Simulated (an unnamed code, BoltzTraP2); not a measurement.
# Carriers in LaN

Wanted: the gap, valleys, effective masses and constant-relaxation-time transport of LaN.

Main program and level: unnamed code; DFT LDA, scalar-relativistic, plane waves, PAW.

## 1. Starting point

Symmetry: P6_3mc, No. 186, hexagonal system. The conventional cell has a = 4.136 Å, b = 4.136 Å, c = 5.923 Å, α = 90.00°, β = 90.00°, γ = 120.00°. Nearest to La lie 4 N at 2.44 to 2.46 Å. Nearest to N lie 4 La at 2.44 to 2.46 Å. Farther neighbours and most contacts between anions are not listed.

## 2. A first look on a coarse mesh

A cheap first run: it tells metal from semiconductor and sets the mesh and the occupations of what follows.

Contents of input.yaml:

```yaml
crystal:
  lattice:
    - [4.136223, 0.0, 0.0]
    - [-2.068111, 3.582074, 0.0]
    - [0.0, 0.0, 5.922593]
  atoms:
    - { symbol: La, position: [0.333333, 0.666667, 0.997548] }
    - { symbol: La, position: [0.666667, 0.333333, 0.497548] }
    - { symbol: "N", position: [0.333333, 0.666667, 0.412452] }
    - { symbol: "N", position: [0.666667, 0.333333, 0.912452] }
kpoints:
  mp_grid: { grid: [6, 6, 4] }
hamiltonian:
  xc: lda
scf:
  occupations: { method: gaussian, width: 0.1 }
output:
  forces: true
  stress: true
  eigenvalues: true
```

On the command line:

```bash
dft run input.yaml --threads 2 --pin off --max-ram 5120MiB --backend cpu --events-out ev --progress --plain --runs-dir out
```

Numbers of over 12 decimals in the logs are rounded to 6 here.

The log of the run:

```text
Warning: the atoms were moved onto the symmetric positions of the space group found under crystal.symmetry.tolerance 1.0e-5 (fractional; no operation is sought that the atoms, as they stand in a round, miss by more than twice it, and no atom is moved by as much as it), and the run uses the moved positions. Before a round's move an operation carried an atom to 4.14e-6 Å from where it should land, the largest such dist [...]
Engine: dft, x86_64-unknown-linux-gnu
Pseudopotentials: kind: paw
Pseudopotential: La, paw, valence charge 11, recommended cutoff 420 eV (normal), La.paw
Pseudopotential: N, paw, valence charge 5, recommended cutoff 420 eV (normal), N.paw
Functional definition: SPW92
  exchange = slater_x
  correlation = pw_c
Crystal: 4 atoms, lattice volume = 87.751 Å³
Basis set: ecut = 420 eV, 1663 PW (Γ)
Bands: 20, of which v1, the nominal top of the filled ones, is band 16 counted from 1 (15 counted from 0)
Symmetry: 12 space group operations
Space group: P63mc (ITA 186), of the structure as read, at distance tolerance 4.4e-5 Å
k-points: 21 of 144 (time reversal used)
Non-local potential: La, projectors of the file, l = 0: 3, l = 1: 2, l = 2: 2, l = 3: 3
Non-local potential: N, projectors of the file, l = 0: 2, l = 1: 2, l = 2: 1
PAW form: soft (Blöchl's): semilocal exchange-correlation on the pseudo side does not see the compensation charge
PAW frozen core: La, regenerated for the run's functional, and the local potential with it (the file was generated under x = pbe(κ = 0.804, μ = 0.219515), c = pbe(β = 0.066725))
PAW frozen core: N, regenerated for the run's functional, and the local potential with it (the file was generated under x = pbe(κ = 0.804, μ = 0.219515), c = pbe(β = 0.066725))
PAW one-centre angular grid: La, 590 points (default); XC on 64 Gauss nodes
PAW one-centre angular grid: N, 110 points (default); XC on 64 Gauss nodes
Initial density: superposition of atomic densities (neutral atoms: chi_scale 0, normalization atom), corrected by the library's trained network
Initial wavefunctions: pseudopotential atomic-orbital guess
Functional: x = slater, c = lda
SCF iter   1: F=—  HF=-12905.335650 eV  |F-HF|=—  |Δ(HF+E_count)|=         —  Δρ=9.83e-3  dr2=1.08e-1  ethr=1.77e-3  ⟨swp⟩=5.9  Hψ=2025  notcnv=0
preconditioner: auto → Resta (q_TF=auto, 2.306 Å⁻¹)  ε∞=4.5  [insulator: Δε(μ)=0.879 eV  Ē_g=11.178 eV  σ=0.100 eV  W_gap=1.00  n_scr=22 (ndim 8)  ℏωp=21.0 eV  f_vac=0.004  D(μ)=0.00/eV (n_scr^D=0)  ε∞_Penn≈4.5]
SCF iter   2: F=—  HF=-12905.317917 eV  |F-HF|=—  |Δ(HF+E_count)|=   1.77e-2  Δρ=5.34e-3  dr2=2.17e-2  ethr=3.38e-4  ⟨swp⟩=3.0  Hψ=877  notcnv=0
SCF iter   3: F=—  HF=-12905.313601 eV  |F-HF|=—  |Δ(HF+E_count)|=   4.32e-3  Δρ=1.87e-3  dr2=2.23e-3  ethr=6.77e-5  ⟨swp⟩=2.0  Hψ=629  notcnv=0
SCF iter   4: F=—  HF=-12905.313103 eV  |F-HF|=—  |Δ(HF+E_count)|=   4.98e-4  Δρ=2.15e-4  dr2=4.77e-5  ethr=6.97e-6  ⟨swp⟩=2.9  Hψ=725  notcnv=0
SCF iter   5: F=—  HF=-12905.313101 eV  |F-HF|=—  |Δ(HF+E_count)|=   1.42e-6  Δρ=4.59e-5  dr2=3.20e-6  ethr=1.49e-7  ⟨swp⟩=1.2  Hψ=476  notcnv=0
SCF iter   6: F=—  HF=-12905.313102 eV  |F-HF|=—  |Δ(HF+E_count)|=   3.61e-7  Δρ=1.30e-5  dr2=1.46e-7  ethr=1.00e-8  ⟨swp⟩=2.5  Hψ=773  notcnv=0
SCF iter   7: F=-12905.313102 eV  HF=-12905.313102 eV  |F-HF|=3.68e-9  |Δ(HF+E_count)|=   8.78e-8  Δρ=3.91e-6  dr2=1.45e-8  ethr=3.13e-10  ⟨swp⟩=7.7  Hψ=2013  notcnv=0
SCF 1 converged in 7 iterations: F = -12905.313102 eV  dr2 = 1.45e-8
  greatest PAW one-centre occupation: 0.974 electrons in one spin orbital (limit 2), on the La atom at site 0 (counted from 0), in its partial waves of l = 0
SCF converged after 7 iterations
Free energy (F): -12905.313102 eV
Harris-Foulkes:  -12905.313102 eV  (|F-HF|=3.68e-9)
Internal energy: -12905.313102 eV  (E = F + TS)
E sigma→0 (E₀):  -12905.313102 eV
Fermi energy:    9.710217 eV
--- Per-component energies (eV) ---
  E_band       = -71.322946
  E_kinetic    = 641.682939
  E_local      = -1164.996362  (includes V_loc(G=0)·N_el)
  E_nonlocal   = 293.445547
  E_hartree    = 389.510799
  E_xc         = -395.732998
  E_vxc        = -446.873719  (∫ρ·V_xc dr)
  E_paw        = -10723.421673  (= ΣΔE_a)
  E_vpaw       = -173.604312  (= ΣTr[D̂ρ^β])
  E_aug_tail   = 0.000173  (compensation charges beyond the density's cutoff)
  E_ewald      = -1946.607048
  E_core_change = 0.805521  (= ΣΔE_core)
  E_smearing   = -0.000000  (= −TS)
  E_closure    = 0.000000  (closes the sum)
  Σ components = -12905.313102   (vs F -12905.313102, Δ=0.00e0)
--- Forces (eV/Å), atoms counted from 1 ---
  atom   1  La     0.00000000    -0.00000000     0.04036049
  atom   2  La    -0.00000000     0.00000000     0.04036049
  atom   3  N      0.00000000    -0.00000000    -0.04036340
  atom   4  N     -0.00000000     0.00000000    -0.04036340
  max |Σ_I F_I| component: 5.81e-6 eV/Å
--- Stress (GPa, compression-positive) ---
       -4.639612       0.000000       0.000000
        0.000000      -4.639612      -0.000000
        0.000000      -0.000000      -4.469995
  P = ⅓ Tr σ = -4.5831 GPa (-45.831 kbar)
--- Band table (eV; the first three rows and the last of 21) ---
  k-point 0: bands = [... 12 lower, 7.5206, 7.5206, 7.7040, 8.7248, 10.1958, 11.9227, 11.9227, 12.2562]
  k-point 1: bands = [... 12 lower, 7.2954, 7.3817, 7.3817, 8.0878, 10.7080, 11.9843, 12.1423, 12.1423]
  k-point 2: bands = [... 12 lower, 7.1142, 7.1142, 7.2629, 7.2629, 11.4113, 11.4113, 12.4474, 12.4474]
  k-point 20: bands = [... 12 lower, 7.8517, 7.8517, 8.3973, 8.3973, 11.1397, 11.1397, 12.5276, 12.5276]
```

Elapsed: 1.4 s, on 2 threads of Intel Xeon 6975P-C (Granite Rapids), shared host; peak memory 0.37 GiB; 2.5 s of CPU time.

Numbers from this step:

```
free energy                         : -12905.3131 eV
pressure                            : -4.583 GPa
energy per atom                     : -3226.3283 eV
volume per atom                     : 21.94 Å³
VBM k                               : 0.3333, 0.3333, 0
CBM k                               : 0, 0, 0
gap on the ground-state mesh        : 0.9782 eV
direct gap on the ground-state mesh : 1.471 eV
```

The cell starts stretched (-4.6 GPa), and the mesh shows a gap of 0.98 eV.

## 3. Relaxation

Band edges move by tens of meV for each per cent of volume, so cell and ions are relaxed before anything is read from the bands.

input.yaml, the sections that differ from step 2:

```yaml
kpoints:
  mp_grid: { grid: [9, 9, 6] }
scf:
  occupations: { method: gaussian, width: 0.02 }
relax:
  adjacent_minimum: "off"
  f_tol: 0.005
  max_steps: 80
  cell: { stress_tol: 0.05 }
# crystal, hamiltonian, output: as in step 2
```

The log of the run:

```text
[...]
Crystal: 4 atoms, lattice volume = 87.751 Å³
Basis set: ecut = 420 eV, 1663 PW (Γ)
Bands: 20, of which v1, the nominal top of the filled ones, is band 16 counted from 1 (15 counted from 0)
Symmetry: 12 space group operations
[...]
k-points: 48 of 486 (time reversal used)
[...]
SCF iter   1: F=—  HF=-12905.335975 eV  |F-HF|=—  |Δ(HF+E_count)|=         —  Δρ=9.84e-3  dr2=1.08e-1  ethr=1.77e-3  ⟨swp⟩=6.9  Hψ=4950  notcnv=0
[...]
SCF iter   7: F=-12905.313884 eV  HF=-12905.313884 eV  |F-HF|=3.89e-9  |Δ(HF+E_count)|=   8.48e-8  Δρ=3.94e-6  dr2=1.46e-8  ethr=3.13e-10  ⟨swp⟩=6.7  Hψ=4437  notcnv=0
SCF 1 converged in 7 iterations: F = -12905.313884 eV  dr2 = 1.46e-8
[...]
relax step   1: F+E_penalty+E_count = -12905.31388439 eV  Δ(F+E_penalty+E_count) = +0.000e0 eV  max|allowed force component| = 4.088e-2 eV/Å  Δτ_max = 0.0000 Å  P = -4.585 GPa  Ω = 87.751 Å³  (7 SCF iters, dr2 threshold 1.00e-7 eV, accepted)
Crystal: 4 atoms, lattice volume = 78.047 Å³
Basis set: ecut = 420 eV, 1531 PW (Γ)
[...]
iter 1 solved again at ethr=7.57e-4 eV; its pass at ethr=3.10e-3 eV (dr2=2.42e-1 eV) is discarded
[...]
SCF iter   6: F=-12905.255053 eV  HF=-12905.255053 eV  |F-HF|=4.48e-8  |Δ(HF+E_count)|=   2.17e-6  Δρ=9.85e-6  dr2=6.29e-8  ethr=1.25e-9  ⟨swp⟩=5.0  Hψ=5480  notcnv=0
SCF 2 converged in 6 iterations: F = -12905.255053 eV  dr2 = 6.29e-8
relax step   2: F+E_penalty+E_count = -12905.25505274 eV  Δ(F+E_penalty+E_count) = +5.883e-2 eV  max|allowed force component| = 1.688e-1 eV/Å  Δτ_max = 0.0156 Å  P = +8.414 GPa  Ω = 78.047 Å³  energy of the carried Pulay correction = +1.722e-2 eV  (6 SCF iters, dr2 threshold 4.00e-7 eV, rejected (line search))
Crystal: 4 atoms, lattice volume = 84.002 Å³
Basis set: ecut = 420 eV, 1651 PW (Γ)
[...]
SCF iter   9: F=-12905.380367 eV  HF=-12905.380367 eV  |F-HF|=1.82e-12  |Δ(HF+E_count)|=  4.37e-11  Δρ=5.51e-8  dr2=2.69e-12  ethr=1.00e-12  ⟨swp⟩=4.7  Hψ=3665  notcnv=0
SCF 3 converged in 9 iterations: F = -12905.380367 eV  dr2 = 2.69e-12
relax step   3: F+E_penalty+E_count = -12905.38036675 eV  Δ(F+E_penalty+E_count) = -6.648e-2 eV  max|allowed force component| = 1.568e-2 eV/Å  Δτ_max = 0.0095 Å  P = -0.452 GPa  Ω = 84.002 Å³  energy of the carried Pulay correction = +6.422e-3 eV  (9 SCF iters, accepted)
[...]
relax step   4: F+E_penalty+E_count = -12905.38193609 eV  Δ(F+E_penalty+E_count) = -1.569e-3 eV  max|allowed force component| = 1.418e-2 eV/Å  Δτ_max = 0.0097 Å  P = -0.251 GPa  Ω = 83.720 Å³  energy of the carried Pulay correction = +6.917e-3 eV  (5 SCF iters, dr2 threshold 4.00e-7 eV, accepted)
[...]
relax step   5: F+E_penalty+E_count = -12905.38283789 eV  Δ(F+E_penalty+E_count) = -9.018e-4 eV  max|allowed force component| = 7.216e-3 eV/Å  Δτ_max = 0.0048 Å  P = +0.001 GPa  Ω = 83.454 Å³  energy of the carried Pulay correction = +7.384e-3 eV  (5 SCF iters, dr2 threshold 4.00e-7 eV, accepted)
[...]
relax step   6: F+E_penalty+E_count = -12905.38292983 eV  Δ(F+E_penalty+E_count) = -9.194e-5 eV  max|allowed force component| = 2.293e-4 eV/Å  Δτ_max = 0.0014 Å  P = +0.004 GPa  Ω = 83.429 Å³  energy of the carried Pulay correction = +7.429e-3 eV  (5 SCF iters, dr2 threshold 2.32e-8 eV, accepted)
[...]
relax step   7: F+E_penalty+E_count = -12905.37731722 eV  Δ(F+E_penalty+E_count) = +5.613e-3 eV  max|allowed force component| = 1.180e-5 eV/Å  Δτ_max = 0.0000 Å  P = -0.103 GPa  Ω = 83.429 Å³  stress off target by 1.44e-1 GPa  SCF on the basis re-selected at this cell (its energy is not comparable with the rows above)  (6 SCF iters)
[...]
relax step   8: F+E_penalty+E_count = -12905.37760501 eV  Δ(F+E_penalty+E_count) = -2.878e-4 eV  max|allowed force component| = 6.338e-4 eV/Å  Δτ_max = 0.0030 Å  P = +0.003 GPa  Ω = 83.306 Å³  energy of the carried Pulay correction = +2.144e-4 eV  (5 SCF iters, dr2 threshold 5.17e-8 eV, accepted)
[...]
SCF iter   5: F=-12905.377366 eV  HF=-12905.377366 eV  |F-HF|=1.82e-12  |Δ(HF+E_count)|=  2.11e-10  Δρ=1.66e-7  dr2=2.26e-11  ethr=1.00e-12  ⟨swp⟩=4.1  Hψ=4411  notcnv=0
SCF 9 converged in 5 iterations: F = -12905.377366 eV  dr2 = 2.26e-11
[...]
relax step   9: F+E_penalty+E_count = -12905.37736634 eV  Δ(F+E_penalty+E_count) = +2.387e-4 eV  max|allowed force component| = 6.828e-4 eV/Å  Δτ_max = 0.0000 Å  P = +0.001 GPa  Ω = 83.306 Å³  stress off target by 3.36e-3 GPa  SCF on the basis re-selected at this cell (its energy is not comparable with the rows above)  (5 SCF iters)
[...]
SCF converged after 5 iterations
Free energy (F): -12905.377366 eV
[...]
Internal energy: -12905.377366 eV  (E = F + TS)
E sigma→0 (E₀):  -12905.377366 eV
Fermi energy:    10.489132 eV
[...]
--- Forces (eV/Å), atoms counted from 1 ---
  atom   1  La     0.00000000    -0.00000000    -0.00068577
  atom   2  La    -0.00000000     0.00000000    -0.00068577
  atom   3  N      0.00000000    -0.00000000     0.00067991
  atom   4  N     -0.00000000     0.00000000     0.00067991
  max |Σ_I F_I| component: 1.17e-5 eV/Å
--- Stress (GPa, compression-positive) ---
        0.002797       0.000000      -0.000000
        0.000000       0.002797       0.000000
       -0.000000       0.000000      -0.003356
  P = ⅓ Tr σ = 0.0007 GPa (0.007 kbar)
--- Band table (eV; the first three rows and the last of 48) ---
  k-point 0: bands = [... 12 lower, 8.0848, 8.0848, 8.4046, 9.5850, 10.9521, 12.5383, 12.5383, 13.1114]
  k-point 1: bands = [... 12 lower, 8.0078, 8.0078, 8.1158, 9.2119, 11.2159, 12.6746, 12.6746, 12.9425]
  k-point 2: bands = [... 12 lower, 7.7635, 7.8226, 7.8226, 8.4527, 11.6758, 12.5820, 12.9733, 12.9733]
  k-point 47: bands = [... 12 lower, 8.3411, 8.3411, 9.1850, 9.1850, 11.7351, 11.7351, 13.2444, 13.2444]
--- Relaxed structure (7 steps of the walk, 6 accepted, 2 SCFs on fresh bases) ---
  F+E_penalty+E_count = -12905.37736634 eV   max|allowed force component| = 6.828e-4 eV/Å   (the final SCF, on the basis selected at the relaxed cell)
  cell:  # Å, volume = 83.3058 Å³
    - [4.100859, -2.8620703044483613e-7, 3.272612555416128e-18]
    - [-2.050429, 3.551448, -1.6363061029983984e-18]
    - [4.6860028428146826e-18, 0, 5.719983]
  atoms:
    - { symbol: La, position: [0.333333, 0.666667, 0.992734] }
    - { symbol: La, position: [0.666667, 0.333333, 0.492734] }
    - { symbol: N, position: [0.333333, 0.666667, 0.417266] }
    - { symbol: N, position: [0.666667, 0.333333, 0.917266] }
```

Wall time 24 s (2 threads); peak memory 0.45 GiB.

The steps of the relaxation:

```csv
step,energy less that of the first step (eV),largest force component (eV/Å),pressure (GPa),volume (Å³)
1,0.0000,0.0409,-4.59,87.75
2,0.0588,0.1688,8.41,78.05
3,-0.0665,0.0157,-0.45,84.00
4,-0.0681,0.0142,-0.25,83.72
5,-0.0690,0.0072,0.00,83.45
6,-0.0690,0.0002,0.00,83.43
7*,-0.0634,0.0000,-0.10,83.43
8,-0.0637,0.0006,0.00,83.31
9*,-0.0635,0.0007,0.00,83.31
```

Relaxation steps marked * repeat the geometry before them on a plane-wave basis chosen anew for their cell, so energy and pressure can jump there. Relaxation step 2 was tried and not accepted.

Forces are held to the 12 operations that the run works with; a distortion that breaks them can't arise in this run.

```csv
"conventional cell, symmetrised",before,after,change
a (Å),4.136,4.101,-0.9 %
b (Å),4.136,4.101,-0.9 %
c (Å),5.923,5.720,-3.4 %
volume (Å³/atom),21.94,20.83,-5.1 %
```

The atoms that moved most (Å, as changes of fractional coordinates times the final cell):

```csv
atom,dx,dy,dz,length
N3,0.000,0.000,0.028,0.028
La1,0.000,0.000,-0.028,0.028
La2,0.000,0.000,-0.028,0.028
N4,0.000,0.000,0.028,0.028
```

The relaxed structure:

```
La N
1.0
     4.10086    0.00000    0.00000
    -2.05043    3.55145    0.00000
     0.00000    0.00000    5.71998
La N
2 2
Direct
  0.33333 0.66667 0.99273
  0.66667 0.33333 0.49273
  0.33333 0.66667 0.41727
  0.66667 0.33333 0.91727
```

Numbers from this step:

* free energy: -12905.3774 eV
* pressure: 7.46e-4 GPa
* energy per atom: -3226.3443 eV
* volume per atom: 20.83 Å³
* gap on the ground-state mesh: 0.9263 eV
* direct gap on the ground-state mesh: 1.269 eV

The relaxation ends with a largest force component of 6.8e-4 eV/Å and a pressure of 0.00 GPa.

## 4. Tighter thresholds

The runs that follow take small differences, which need a base closer to rest than an ordinary relaxation gives.

Contents of input.yaml:

```yaml
crystal:
  lattice:
    - [4.1008591589, -2.862e-07, 0.0]
    - [-2.0504293316, 3.5514483521, 0.0]
    - [0.0, 0.0, 5.7199832041]
  atoms:
    - { symbol: La, position: [0.3333333333, 0.6666666667, 0.9927336535] }
    - { symbol: La, position: [0.6666666667, 0.3333333333, 0.4927336535] }
    - { symbol: "N", position: [0.3333333333, 0.6666666667, 0.4172663465] }
    - { symbol: "N", position: [0.6666666667, 0.3333333333, 0.9172663465] }
kpoints:
  mp_grid: { grid: [9, 9, 6] }
hamiltonian:
  xc: lda
scf:
  occupations: { method: fixed }
output:
  forces: true
  stress: true
  eigenvalues: true
relax:
  adjacent_minimum: "off"
  f_tol: 0.001
  max_steps: 60
  cell: { stress_tol: 0.01 }
```

The log of the run:

```text
[...]
Crystal: 4 atoms, lattice volume = 83.306 Å³
Basis set: ecut = 420 eV, 1639 PW (Γ)
Bands: 20, of which v1, the nominal top of the filled ones, is band 16 counted from 1 (15 counted from 0)
Symmetry: 12 space group operations
[...]
k-points: 48 of 486 (time reversal used)
[...]
cell:  # Å, volume = 83.3058 Å³
    - [4.100859, -2.8619626392125056e-7, 0.0]
    - [-2.050429, 3.551448, 0.0]
    - [0.0, 0.0, 5.7199832041]
  atoms:
    - { symbol: La, position: [0.333333, 0.666667, 0.9927336535] }
    - { symbol: La, position: [0.666667, 0.333333, 0.4927336535] }
    - { symbol: N, position: [0.333333, 0.666667, 0.4172663465] }
    - { symbol: N, position: [0.666667, 0.333333, 0.9172663465] }
[key lines of the parts left out:]
SCF converged after 6 iterations
Free energy (F): -12905.377366 eV
Fermi energy:    10.025839 eV
P = ⅓ Tr σ = 0.0007 GPa (0.007 kbar)
```

The job ended after 4.8 s (2 threads; peak memory 0.43 GiB; 9.2 s of CPU time).

Little changed from the start: no atom moved by 0.005 Å and no cell edge by 0.1 %.

Numbers from this step:

```yaml
pressure: 7.42e-4 GPa
```

(Continued in part 2 of 3.)

[Launcher and loader lines and one remark on files are left out of these logs.]

[Logs are printed without paths, hosts, clocks, repeated set-up lines and the standing remarks that a program may print on its own settings, such as how far it seeks lower states.]

[Hosts, paths, dates, database ids (printed as entryN), source tags and the programs' standing remarks are cut or masked in the printed files.]
